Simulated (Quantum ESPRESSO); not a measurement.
Entries from a set of simulations; values are calculated unless marked as measured.

```cif
data_pbs
_symmetry_space_group_name_H-M 'Fm-3m'
_symmetry_Int_Tables_number 225
_cell_length_a 5.8464
_cell_length_b 5.8464
_cell_length_c 5.8464
_cell_angle_alpha 90.000
_cell_angle_beta 90.000
_cell_angle_gamma 90.000
_cell_volume 199.84
loop_
_atom_site_label
_atom_site_type_symbol
_atom_site_symmetry_multiplicity
_atom_site_Wyckoff_symbol
_atom_site_fract_x
_atom_site_fract_y
_atom_site_fract_z
_atom_site_occupancy
Pb1 Pb 4 a 0.00000 0.00000 0.00000 1
S1 S 4 b 0.00000 0.50000 0.00000 1
_calc_subject 'PbS (Galena): converging a phonon run'
_calc_method 'DFT LDA, scalar-relativistic, plane waves, PseudoDojo norm-conserving pseudopotentials'
_calc_program 'Quantum ESPRESSO 7.5'
_calc_settings_of_one_run 'cutoff 56 Ry, 12×12×12 k-mesh, Gaussian occupations, smearing width 0.002 Ry, response threshold 1.00e-18, q point (0, 0, 0)'
_calc_notes 'The database entry behind the starting cell differs from later determinations by our own check (about 0.1 % short). The step to the tightest k divisions still moves a mode by 7.8 cm⁻¹, so that series is not converged. Loose values of k divisions turn the lowest mode imaginary, an artefact that vanishes at the tightest setting. These are harmonic frequencies at zero temperature: anharmonic shifts and linewidths and thermal expansion are left out. Spin-orbit coupling is left out, which can matter for the heavy elements here.'
_calc_space_group_after_relaxation 'Fm-3m'
_calc_volume_per_atom '25.0 Å³'
_calc_gap_on_the_k_mesh '0.0779 eV'
_calc_highest_optical_zone_centre_mode_no_lo_to_term '69.4 cm⁻¹'
_calc_imaginary_optical_modes_at_the_zone_centre_no_q_mesh_in_this_session 'none'
_calc_shift_between_the_two_tightest_values_of_ecutwfc '0.030 cm⁻¹'
_calc_shift_between_the_two_tightest_values_of_k_divisions '7.8 cm⁻¹'
_calc_shift_between_the_two_tightest_values_of_ecutrho_ecutwfc '0 cm⁻¹'
_calc_shift_between_the_two_tightest_values_of_conv_thr '0.030 cm⁻¹'
_calc_shift_between_the_two_tightest_values_of_tr2_ph '0 cm⁻¹'
_calc_cheapest_settings_within_5_cm_minus1_each '36 Ry, 16×16×16 k-points, tr2_ph 1e-14'
```

Measured cost of this study's runs, whether or not they are used above (LDA, PbS, 2 atoms), on shared hosts:

| program | run | k-mesh | cutoff | hardware | runs | wall time |
| --- | --- | --- | --- | --- | --- | --- |
| Quantum ESPRESSO's pw.x | SCF | 2×2×2 to 16×16×16 | 20 Ry to 70 Ry | 8 MPI ranks of Arm Neoverse V2 | 25 | 1.1 to 12 s each |
| Quantum ESPRESSO's pw.x | cell relaxation | 12×12×12 | 67 Ry | 8 MPI ranks of Arm Neoverse V2 | 1 | 45 s |
| Quantum ESPRESSO's ph.x | phonons by linear response | 12×12×12 to 16×16×16 | 36 Ry to 70 Ry | 8 MPI ranks of Arm Neoverse V2 | 18 | 55 s to 2.6 min each |
| Quantum ESPRESSO's dynmat.x | zone-centre modes, IR and Raman | 12×12×12 | 56 Ry | 1 thread of Arm Neoverse V2 | 1 | 0.46 s |
| Quantum ESPRESSO's ph.x | phonons by linear response (altered settings) | 2×2×2 to 12×12×12 | 20 Ry to 56 Ry | 8 MPI ranks of Arm Neoverse V2 | 15 | 8.7 to 81 s each |

Each time is that of one step. Some steps read the files of earlier runs, which need not all be listed here.

[Host names and launcher messages were left out of these logs when they were recorded.]

[Logs are printed without paths, hosts, clocks, repeated set-up lines and the standing remarks that a program may print on its own settings, such as how far it seeks lower states.]

[Hosts, paths, dates, database ids (printed as entryN), source tags and the programs' standing remarks are cut or masked in the printed files.]
